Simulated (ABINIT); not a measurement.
# CsI (Pm-3m): a self-consistent loop beyond G0W0, cycle by cycle, part 2 of 4

Aim: iterate the self-energy on CsI (Pm-3m) and follow the gap from cycle to cycle.

ABINIT 10.8.3; PBE and many-body steps on it, plane waves. Known limits of the many-body steps: not at the basis limit; no spin-orbit coupling.

So far. Step 4 (G0W0): The gap on the mesh goes from 3.88 eV to 5.59 eV, a correction of +1.71 eV. Step 5 (Self-consistent COHSEX, cycle 1): Against G0W0 in ABINIT (4×4×4 mesh, 118 bands, screening to 108.8 eV, Godby-Needs plasmon pole), the gap moves by +1.035 eV.

### Step 6. Screening, 4×4×4 mesh, 118 bands, screening to 108.8 eV

This step: RPA screening on PBE, plane waves, norm-conserving pseudopotentials.

The input, run.abi:

```
acell 3*1.0 Angstrom
rprim 
  4.566700000000 0.000000000000 0.000000000000
  0.000000000000 4.566700000000 0.000000000000
  0.000000000000 0.000000000000 4.566700000000
ntypat 2
znucl 55 53
natom 2
typat 1 2
xred 
  0.000000000000 0.000000000000 0.000000000000
  0.500000000000 0.500000000000 0.500000000000
pp_dirpath "pseudos"
pseudos "Cs.upf, I.upf"
ecut 31
ngkpt 4 4 4
nshiftk 1
shiftk 0 0 0
kptopt 1
chksymbreak 0
istwfk *1
occopt 1
irdwfk 1
optdriver 3
nband 118
ecuteps 4
inclvkb 2
awtr 1
symchi 1
gwcalctyp 27
nfreqre 1
nfreqim 0
mbpt_sciss 3.023 eV
nqptdm 1
qptdm 
  0 0 0
indata_prefix "in"
outdata_prefix "out"
tmpdata_prefix "tmp"
```

The run is started by

```
> OMP_NUM_THREADS=1 mpirun -n 8 abinit run.abi > log
```

What it wrote:

```text
.Version 10.8.3 of ABINIT. v10.8.2 released Aug 2026.

 Symmetries : space group Pm -3 m (#221); Bravais cP (primitive cubic)
[... echo of the input left out ...]
== DATASET  1 ==================================================================
-   mpi_nproc: 8, omp_nthreads: 1 (-1 if OMP is not activated)

--- !DatasetInfo
iteration_state: {dtset: 1, }
dimensions: {natom: 2, nkpt: 10, mband: 118, nsppol: 1, nspinor: 1, nspden: 1, mpw: 5400, }
cutoff_energies: {ecut:  31.0, pawecutdg:  -1.0, }
electrons: {nelect:   1.60000000E+01, charge:   0.00000000E+00, occopt:   1.00000000E+00, tsmear:   1.00000000E-02, }

 SCREENING: Calculation of the susceptibility and dielectric matrices

 Based on a program developped by R.W. Godby, V. Olevano, G. Onida, and L. Reining.
 Incorporated in ABINIT by V. Olevano, G.-M. Rignanese, and M. Torrent.
.Using double precision arithmetic ; gwpc =  8

[... cell and pseudopotentials left out ...]
--------------------------------------------------------------------------------

 ==== K-mesh for the wavefunctions ====
 Number of points in the irreducible wedge :    10
[... list of points left out ...]
 Together with 48 symmetry operations and time-reversal symmetry
 yields    64 points in the full Brillouin Zone.

 ==== Q-mesh for the screening function ====
 Number of points in the irreducible wedge :    10
[... list of points left out ...]
 Together with 48 symmetry operations and time-reversal symmetry
 yields    64 points in the full Brillouin Zone.

 setmesh: FFT mesh size selected  =    30x   30x   30
          total number of points  =        27000

 vcoul_init : cutoff-mode = AUXILIARY_FUNCTION
 q-points for optical limit:   1
     1)      0.000010    0.000020    0.000030

 Dielectric matrix will be calculated only for some
 selected q points provided by the user through the input variables
 nqptdm and qptdm

- screening: taking advantage of time-reversal symmetry
- Maximum band index for partially occupied states nbvw = 8
- Remaining bands to be divided among processors   nbcw = 110
- Number of bands treated by each node ~13

 rdqps: reading QP wavefunctions of the previous step
        looking for file in_QPS
 file not found, 1st iteration initialized with KS eigenelements

 screening : performing a first self-consistency
 update of the energies in W by a scissor operator
 applying a scissor operator of [eV] :   3.023

 Number of electrons calculated from density =   16.0000; Expected =   16.0000
 average of density, n =  0.024895
 r_s =    2.1245
 omega_plasma =   15.2200 [eV]

 calculating chi0 at frequencies [eV] :
  1    0.000000E+00    0.000000E+00

--------------------------------------------------------------------------------
  q-point number  1        q = ( 0.000000, 0.000000, 0.000000) [r.l.u.]
--------------------------------------------------------------------------------
[... chi0 elements left out ...]
 For q-point:  0.000010 0.000020 0.000030
  dielectric constant =   2.5741
  dielectric constant without local fields =   2.9993

  Average fulfillment of the sum rule on Im[epsilon] for q-point    1 :    101.90  [%]
[... wings left out ...]
== END DATASET(S) ==============================================================
================================================================================

 -outvars: echo values of variables after computation  --------
           etotal      0.0000000000E+00
            nband         118
             nkpt          10
          spgroup         221
 [... the other variables as echoed above ...]

 Calculation completed.
```

The job ended after 5.3 s (8 MPI ranks of AMD EPYC 9R45, shared host; peak memory 1.3 GiB; 41 s of CPU time).

This step gave:

* ε∞ with local fields, on this mesh, along the program's q direction: 2.574
* the same without local fields: 2.999
* plasma frequency: 15.22 eV
* plane waves in the screening matrix: 251

This screening uses the functional's bands under a rigid shift, the mean opening of the cycle before.

### Step 7. Screening, 4×4×4 mesh, 118 bands, screening to 108.8 eV

This step: RPA screening on PBE from quasiparticle energies and orbitals, plane waves, norm-conserving pseudopotentials.

run.abi, as its differences from that of step 6:

```diff
@@ -32,6 +32,14 @@
 nfreqim 0
-mbpt_sciss 3.023 eV
-nqptdm 1
+irdqps 1
+nqptdm 9
 qptdm 
-  0 0 0
+  0.2500000000 0.0000000000 0.0000000000
+  0.5000000000 0.0000000000 0.0000000000
+  0.2500000000 0.2500000000 0.0000000000
+  0.5000000000 0.2500000000 0.0000000000
+  0.5000000000 0.5000000000 0.0000000000
+  0.2500000000 0.2500000000 0.2500000000
+  0.5000000000 0.2500000000 0.2500000000
+  0.5000000000 0.5000000000 0.2500000000
+  0.5000000000 0.5000000000 0.5000000000
 indata_prefix "in"
```

The input, mrgscr.stdin:

```
2
merged
q0_SCR
out_SCR
1
```

The run is started by

```
> OMP_NUM_THREADS=1 mpirun -n 8 abinit run.abi > log; mrgscr < mrgscr.stdin
```

What it wrote:

```text
.Version 10.8.3 of ABINIT. v10.8.2 released Aug 2026.

 Symmetries : space group Pm -3 m (#221); Bravais cP (primitive cubic)
[... echo of the input left out ...]
== DATASET  1 ==================================================================
-   mpi_nproc: 8, omp_nthreads: 1 (-1 if OMP is not activated)

--- !DatasetInfo
iteration_state: {dtset: 1, }
dimensions: {natom: 2, nkpt: 10, mband: 118, nsppol: 1, nspinor: 1, nspden: 1, mpw: 5400, }
cutoff_energies: {ecut:  31.0, pawecutdg:  -1.0, }
[...]
q-point number  1        q = ( 0.250000, 0.000000, 0.000000) [r.l.u.]
--------------------------------------------------------------------------------
[... chi0 elements left out ...]
  Average fulfillment of the sum rule on Im[epsilon] for q-point    2 :    128.74  [%]

--------------------------------------------------------------------------------
  q-point number  2        q = ( 0.500000, 0.000000, 0.000000) [r.l.u.]
--------------------------------------------------------------------------------
[... chi0 elements left out ...]
  Average fulfillment of the sum rule on Im[epsilon] for q-point    3 :    119.07  [%]

 [... 7 further q-points ...]
```

The job ended after 9.2 s (8 MPI ranks; peak memory 1.6 GiB; 72 s of CPU time).

Numbers from this step:

| Item | Value |
| --- | --- |
| plasma frequency | 15.22 eV |
| plane waves in the screening matrix | 251 |

This screening reads the quasiparticle levels of the cycle before.

### Step 8. Self-consistent COHSEX, cycle 2

The corrected levels of the last cycle go back in.

This step: self-consistent COHSEX on PBE, plane waves, norm-conserving pseudopotentials.

run.abi, as its differences from that of step 7:

```diff
@@ -23,14 +23,10 @@
 irdwfk 1
-optdriver 3
+optdriver 4
 nband 118
-ecuteps 4
-inclvkb 2
-awtr 1
-symchi 1
 gwcalctyp 27
-nfreqre 1
-nfreqim 0
-irdqps 1
-nqptdm 9
-qptdm 
+ecutsigx 31
+symsigma 0
+nkptgw 10
+kptgw 
+  0.0000000000 0.0000000000 0.0000000000
   0.2500000000 0.0000000000 0.0000000000
@@ -44,2 +40,17 @@
   0.5000000000 0.5000000000 0.5000000000
+bdgw 
+  1 36
+  1 36
+  1 36
+  1 36
+  1 36
+  1 36
+  1 36
+  1 36
+  1 36
+  1 36
+ecuteps 4
+irdscr 1
+irdqps 1
+rhoqpmix 0.3
 indata_prefix "in"
```

The run is started by

```
> OMP_NUM_THREADS=1 mpirun -n 8 abinit run.abi > log
```

What it wrote:

```text
.Version 10.8.3 of ABINIT. v10.8.2 released Aug 2026.

 Symmetries : space group Pm -3 m (#221); Bravais cP (primitive cubic)
[... echo of the input left out ...]
== DATASET  1 ==================================================================
-   mpi_nproc: 8, omp_nthreads: 1 (-1 if OMP is not activated)

--- !DatasetInfo
iteration_state: {dtset: 1, }
dimensions: {natom: 2, nkpt: 10, mband: 118, nsppol: 1, nspinor: 1, nspden: 1, mpw: 5400, }
cutoff_energies: {ecut:  31.0, pawecutdg:  -1.0, }
[...]
.  kptgw no:  3; Maximum DeltaE = (   0.878  -0.000) for band index: 31
[...]
.  kptgw no:  9; Maximum DeltaE = (   0.836   0.000) for band index: 36
.  kptgw no: 10; Maximum DeltaE = (   0.888  -0.000) for band index: 33

== END DATASET(S) ==============================================================
================================================================================

 -outvars: echo values of variables after computation  --------
           etotal      0.0000000000E+00
            nband         118
             nkpt          10
          spgroup         221
 [... the other variables as echoed above ...]

 Calculation completed.
```

It took 74 s on 8 MPI ranks; peak memory 5.8 GiB; 9.9 min of CPU time.

This step gave:

| Property | Result |
| --- | --- |
| quasiparticle gap on the mesh | 7.261 eV |
| gap of the density functional on the mesh | 3.883 eV |
| k of the valence top | 0.5, 0.5, 0 |
| k of the conduction bottom | 0, 0, 0 |
| least direct quasiparticle gap on the computed points | 7.348 eV |

Against the cycle before, the gap moves by +0.635 eV.

### Step 9. Screening, 4×4×4 mesh, 118 bands, screening to 108.8 eV

This step: RPA screening on PBE, plane waves, norm-conserving pseudopotentials.

The input, run.abi:

```
acell 3*1.0 Angstrom
rprim 
  4.566700000000 0.000000000000 0.000000000000
  0.000000000000 4.566700000000 0.000000000000
  0.000000000000 0.000000000000 4.566700000000
ntypat 2
znucl 55 53
natom 2
typat 1 2
xred 
  0.000000000000 0.000000000000 0.000000000000
  0.500000000000 0.500000000000 0.500000000000
pp_dirpath "pseudos"
pseudos "Cs.upf, I.upf"
ecut 31
ngkpt 4 4 4
nshiftk 1
shiftk 0 0 0
kptopt 1
chksymbreak 0
istwfk *1
occopt 1
irdwfk 1
optdriver 3
nband 118
ecuteps 4
inclvkb 2
awtr 1
symchi 1
gwcalctyp 27
nfreqre 1
nfreqim 0
mbpt_sciss 3.643 eV
nqptdm 1
qptdm 
  0 0 0
indata_prefix "in"
outdata_prefix "out"
tmpdata_prefix "tmp"
```

What it wrote:

```text
.Version 10.8.3 of ABINIT. v10.8.2 released Aug 2026.

 Symmetries : space group Pm -3 m (#221); Bravais cP (primitive cubic)
[... echo of the input left out ...]
== DATASET  1 ==================================================================
-   mpi_nproc: 8, omp_nthreads: 1 (-1 if OMP is not activated)

--- !DatasetInfo
iteration_state: {dtset: 1, }
dimensions: {natom: 2, nkpt: 10, mband: 118, nsppol: 1, nspinor: 1, nspden: 1, mpw: 5400, }
cutoff_energies: {ecut:  31.0, pawecutdg:  -1.0, }
[...]
[... chi0 elements left out ...]
 For q-point:  0.000010 0.000020 0.000030
  dielectric constant =   2.4986
  dielectric constant without local fields =   2.8918

  Average fulfillment of the sum rule on Im[epsilon] for q-point    1 :    104.33  [%]
[... wings left out ...]
== END DATASET(S) ==============================================================
================================================================================

 -outvars: echo values of variables after computation  --------
           etotal      0.0000000000E+00
            nband         118
             nkpt          10
          spgroup         221
 [... the other variables as echoed above ...]

 Calculation completed.
```

Run time: 4.4 s. Hardware: 8 MPI ranks; peak memory 1.4 GiB; 33 s of CPU time.

This step gave:

| Quantity | Value |
| --- | --- |
| ε∞ with local fields, on this mesh, along the program's q direction | 2.499 |
| the same without local fields | 2.892 |
| plasma frequency | 15.22 eV |
| plane waves in the screening matrix | 251 |

This screening uses the functional's bands under a rigid shift, the mean opening of the cycle before.

### Step 10. Screening, 4×4×4 mesh, 118 bands, screening to 108.8 eV

This step: RPA screening on PBE from quasiparticle energies and orbitals, plane waves, norm-conserving pseudopotentials.

run.abi, as its differences from that of step 9:

```diff
@@ -32,6 +32,14 @@
 nfreqim 0
-mbpt_sciss 3.643 eV
-nqptdm 1
+irdqps 1
+nqptdm 9
 qptdm 
-  0 0 0
+  0.2500000000 0.0000000000 0.0000000000
+  0.5000000000 0.0000000000 0.0000000000
+  0.2500000000 0.2500000000 0.0000000000
+  0.5000000000 0.2500000000 0.0000000000
+  0.5000000000 0.5000000000 0.0000000000
+  0.2500000000 0.2500000000 0.2500000000
+  0.5000000000 0.2500000000 0.2500000000
+  0.5000000000 0.5000000000 0.2500000000
+  0.5000000000 0.5000000000 0.5000000000
 indata_prefix "in"
```

mrgscr.stdin is that of step 7.

The run is started by

```
> OMP_NUM_THREADS=1 mpirun -n 8 abinit run.abi > log; mrgscr < mrgscr.stdin
```

What it wrote:

```text
.Version 10.8.3 of ABINIT. v10.8.2 released Aug 2026.

 Symmetries : space group Pm -3 m (#221); Bravais cP (primitive cubic)
[... echo of the input left out ...]
== DATASET  1 ==================================================================
-   mpi_nproc: 8, omp_nthreads: 1 (-1 if OMP is not activated)

--- !DatasetInfo
iteration_state: {dtset: 1, }
dimensions: {natom: 2, nkpt: 10, mband: 118, nsppol: 1, nspinor: 1, nspden: 1, mpw: 5400, }
cutoff_energies: {ecut:  31.0, pawecutdg:  -1.0, }
[...]
q-point number  1        q = ( 0.250000, 0.000000, 0.000000) [r.l.u.]
--------------------------------------------------------------------------------
[... chi0 elements left out ...]
  Average fulfillment of the sum rule on Im[epsilon] for q-point    2 :    132.76  [%]

--------------------------------------------------------------------------------
  q-point number  2        q = ( 0.500000, 0.000000, 0.000000) [r.l.u.]
--------------------------------------------------------------------------------
[... chi0 elements left out ...]
  Average fulfillment of the sum rule on Im[epsilon] for q-point    3 :    122.23  [%]

 [... 7 further q-points ...]
```

It took 8.8 s on 8 MPI ranks; peak memory 1.6 GiB.

Numbers from this step:

```
plasma frequency                    : 15.22 eV
plane waves in the screening matrix : 251
```

This screening reads the quasiparticle levels of the cycle before.

### Step 11. Self-consistent COHSEX, cycle 3

This step: self-consistent COHSEX on PBE, plane waves, norm-conserving pseudopotentials.

run.abi, as its differences from that of step 10:

```diff
@@ -23,14 +23,10 @@
 irdwfk 1
-optdriver 3
+optdriver 4
 nband 118
-ecuteps 4
-inclvkb 2
-awtr 1
-symchi 1
 gwcalctyp 27
-nfreqre 1
-nfreqim 0
-irdqps 1
-nqptdm 9
-qptdm 
+ecutsigx 31
+symsigma 0
+nkptgw 10
+kptgw 
+  0.0000000000 0.0000000000 0.0000000000
   0.2500000000 0.0000000000 0.0000000000
@@ -44,2 +40,17 @@
   0.5000000000 0.5000000000 0.5000000000
+bdgw 
+  1 36
+  1 36
+  1 36
+  1 36
+  1 36
+  1 36
+  1 36
+  1 36
+  1 36
+  1 36
+ecuteps 4
+irdscr 1
+irdqps 1
+rhoqpmix 0.3
 indata_prefix "in"
```

The run is started by

```
> OMP_NUM_THREADS=1 mpirun -n 8 abinit run.abi > log
```

What it wrote:

```text
.Version 10.8.3 of ABINIT. v10.8.2 released Aug 2026.

 Symmetries : space group Pm -3 m (#221); Bravais cP (primitive cubic)
[... echo of the input left out ...]
== DATASET  1 ==================================================================
-   mpi_nproc: 8, omp_nthreads: 1 (-1 if OMP is not activated)

--- !DatasetInfo
iteration_state: {dtset: 1, }
dimensions: {natom: 2, nkpt: 10, mband: 118, nsppol: 1, nspinor: 1, nspden: 1, mpw: 5400, }
cutoff_energies: {ecut:  31.0, pawecutdg:  -1.0, }
[...]
.  kptgw no:  3; Maximum DeltaE = (   0.144  -0.000) for band index: 35
[...]
.  kptgw no:  9; Maximum DeltaE = (   0.152  -0.000) for band index: 21
.  kptgw no: 10; Maximum DeltaE = (   0.157   0.000) for band index: 19

== END DATASET(S) ==============================================================
================================================================================

 -outvars: echo values of variables after computation  --------
           etotal      0.0000000000E+00
            nband         118
             nkpt          10
          spgroup         221
 [... the other variables as echoed above ...]

 Calculation completed.
```

Run time: 73 s. Hardware: 8 MPI ranks; peak memory 5.8 GiB.

This step gave:

```yaml
quasiparticle_gap_on_the_mesh: 7.359 eV
gap_of_the_density_functional_on_the_mesh: 3.883 eV
k_of_the_valence_top: 0.5, 0.5, 0
k_of_the_conduction_bottom: 0, 0, 0
least_direct_quasiparticle_gap_on_the_computed_points: 7.448 eV
```

Against the cycle before, the gap moves by +0.098 eV.

### Step 12. Screening, 4×4×4 mesh, 118 bands, screening to 108.8 eV

This step: RPA screening on PBE, plane waves, norm-conserving pseudopotentials.

The input, run.abi:

```
acell 3*1.0 Angstrom
rprim 
  4.566700000000 0.000000000000 0.000000000000
  0.000000000000 4.566700000000 0.000000000000
  0.000000000000 0.000000000000 4.566700000000
ntypat 2
znucl 55 53
natom 2
typat 1 2
xred 
  0.000000000000 0.000000000000 0.000000000000
  0.500000000000 0.500000000000 0.500000000000
pp_dirpath "pseudos"
pseudos "Cs.upf, I.upf"
ecut 31
ngkpt 4 4 4
nshiftk 1
shiftk 0 0 0
kptopt 1
chksymbreak 0
istwfk *1
occopt 1
irdwfk 1
optdriver 3
nband 118
ecuteps 4
inclvkb 2
awtr 1
symchi 1
gwcalctyp 27
nfreqre 1
nfreqim 0
mbpt_sciss 3.726 eV
nqptdm 1
qptdm 
  0 0 0
indata_prefix "in"
outdata_prefix "out"
tmpdata_prefix "tmp"
```

What it wrote:

```text
.Version 10.8.3 of ABINIT. v10.8.2 released Aug 2026.

 Symmetries : space group Pm -3 m (#221); Bravais cP (primitive cubic)
[... echo of the input left out ...]
== DATASET  1 ==================================================================
-   mpi_nproc: 8, omp_nthreads: 1 (-1 if OMP is not activated)

--- !DatasetInfo
iteration_state: {dtset: 1, }
dimensions: {natom: 2, nkpt: 10, mband: 118, nsppol: 1, nspinor: 1, nspden: 1, mpw: 5400, }
cutoff_energies: {ecut:  31.0, pawecutdg:  -1.0, }
[...]
[... chi0 elements left out ...]
 For q-point:  0.000010 0.000020 0.000030
  dielectric constant =   2.4891
  dielectric constant without local fields =   2.8784

  Average fulfillment of the sum rule on Im[epsilon] for q-point    1 :    104.66  [%]
[... wings left out ...]
== END DATASET(S) ==============================================================
================================================================================

 -outvars: echo values of variables after computation  --------
           etotal      0.0000000000E+00
            nband         118
             nkpt          10
          spgroup         221
 [... the other variables as echoed above ...]

 Calculation completed.
```

The job ended after 4.8 s (8 MPI ranks; peak memory 1.3 GiB).

This step gave:

| Property | Result |
| --- | --- |
| ε∞ with local fields, on this mesh, along the program's q direction | 2.489 |
| the same without local fields | 2.878 |
| plasma frequency | 15.22 eV |
| plane waves in the screening matrix | 251 |

This screening uses the functional's bands under a rigid shift, the mean opening of the cycle before.

### Step 13. Screening, 4×4×4 mesh, 118 bands, screening to 108.8 eV

This step: RPA screening on PBE from quasiparticle energies and orbitals, plane waves, norm-conserving pseudopotentials.

run.abi, as its differences from that of step 12:

```diff
@@ -32,6 +32,14 @@
 nfreqim 0
-mbpt_sciss 3.726 eV
-nqptdm 1
+irdqps 1
+nqptdm 9
 qptdm 
-  0 0 0
+  0.2500000000 0.0000000000 0.0000000000
+  0.5000000000 0.0000000000 0.0000000000
+  0.2500000000 0.2500000000 0.0000000000
+  0.5000000000 0.2500000000 0.0000000000
+  0.5000000000 0.5000000000 0.0000000000
+  0.2500000000 0.2500000000 0.2500000000
+  0.5000000000 0.2500000000 0.2500000000
+  0.5000000000 0.5000000000 0.2500000000
+  0.5000000000 0.5000000000 0.5000000000
 indata_prefix "in"
```

mrgscr.stdin is that of step 10.

The run is started by

```
> OMP_NUM_THREADS=1 mpirun -n 8 abinit run.abi > log; mrgscr < mrgscr.stdin
```

What it wrote:

```text
.Version 10.8.3 of ABINIT. v10.8.2 released Aug 2026.

 Symmetries : space group Pm -3 m (#221); Bravais cP (primitive cubic)
[... echo of the input left out ...]
== DATASET  1 ==================================================================
-   mpi_nproc: 8, omp_nthreads: 1 (-1 if OMP is not activated)

--- !DatasetInfo
iteration_state: {dtset: 1, }
dimensions: {natom: 2, nkpt: 10, mband: 118, nsppol: 1, nspinor: 1, nspden: 1, mpw: 5400, }
cutoff_energies: {ecut:  31.0, pawecutdg:  -1.0, }
[...]
q-point number  1        q = ( 0.250000, 0.000000, 0.000000) [r.l.u.]
--------------------------------------------------------------------------------
[... chi0 elements left out ...]
  Average fulfillment of the sum rule on Im[epsilon] for q-point    2 :    133.49  [%]

--------------------------------------------------------------------------------
  q-point number  2        q = ( 0.500000, 0.000000, 0.000000) [r.l.u.]
--------------------------------------------------------------------------------
[... chi0 elements left out ...]
  Average fulfillment of the sum rule on Im[epsilon] for q-point    3 :    122.81  [%]

 [... 7 further q-points ...]
```

Wall time 9 s (8 MPI ranks); peak memory 1.6 GiB; 70 s of CPU time.

Numbers from this step:

- plasma frequency: 15.22 eV
- plane waves in the screening matrix: 251

This screening reads the quasiparticle levels of the cycle before.

[end of part 2 of 4]

[Paths, hosts, dates, memory and timing lines, banners, echoed tables and standing remarks are left out of the program output.]

[Logs are printed without paths, hosts, clocks, repeated set-up lines and the standing remarks that a program may print on its own settings, such as how far it seeks lower states.]

[Runs of the session that timed out or met a known fault of the program may be left out.]

[Hosts, paths, dates, database ids (printed as entryN), source tags and the programs' standing remarks are cut or masked in the printed files.]

[G0W0 gaps are taken among the corrected bands and points alone; a level outside them can change the order at an edge.]

[Where the unnamed code stands beside ABINIT at settings called matched, ABINIT's density can come from a denser mesh and the files from another edition; pairs whose starting gaps differed by over 0.03 eV were left out, so agreement reads better than it is.]
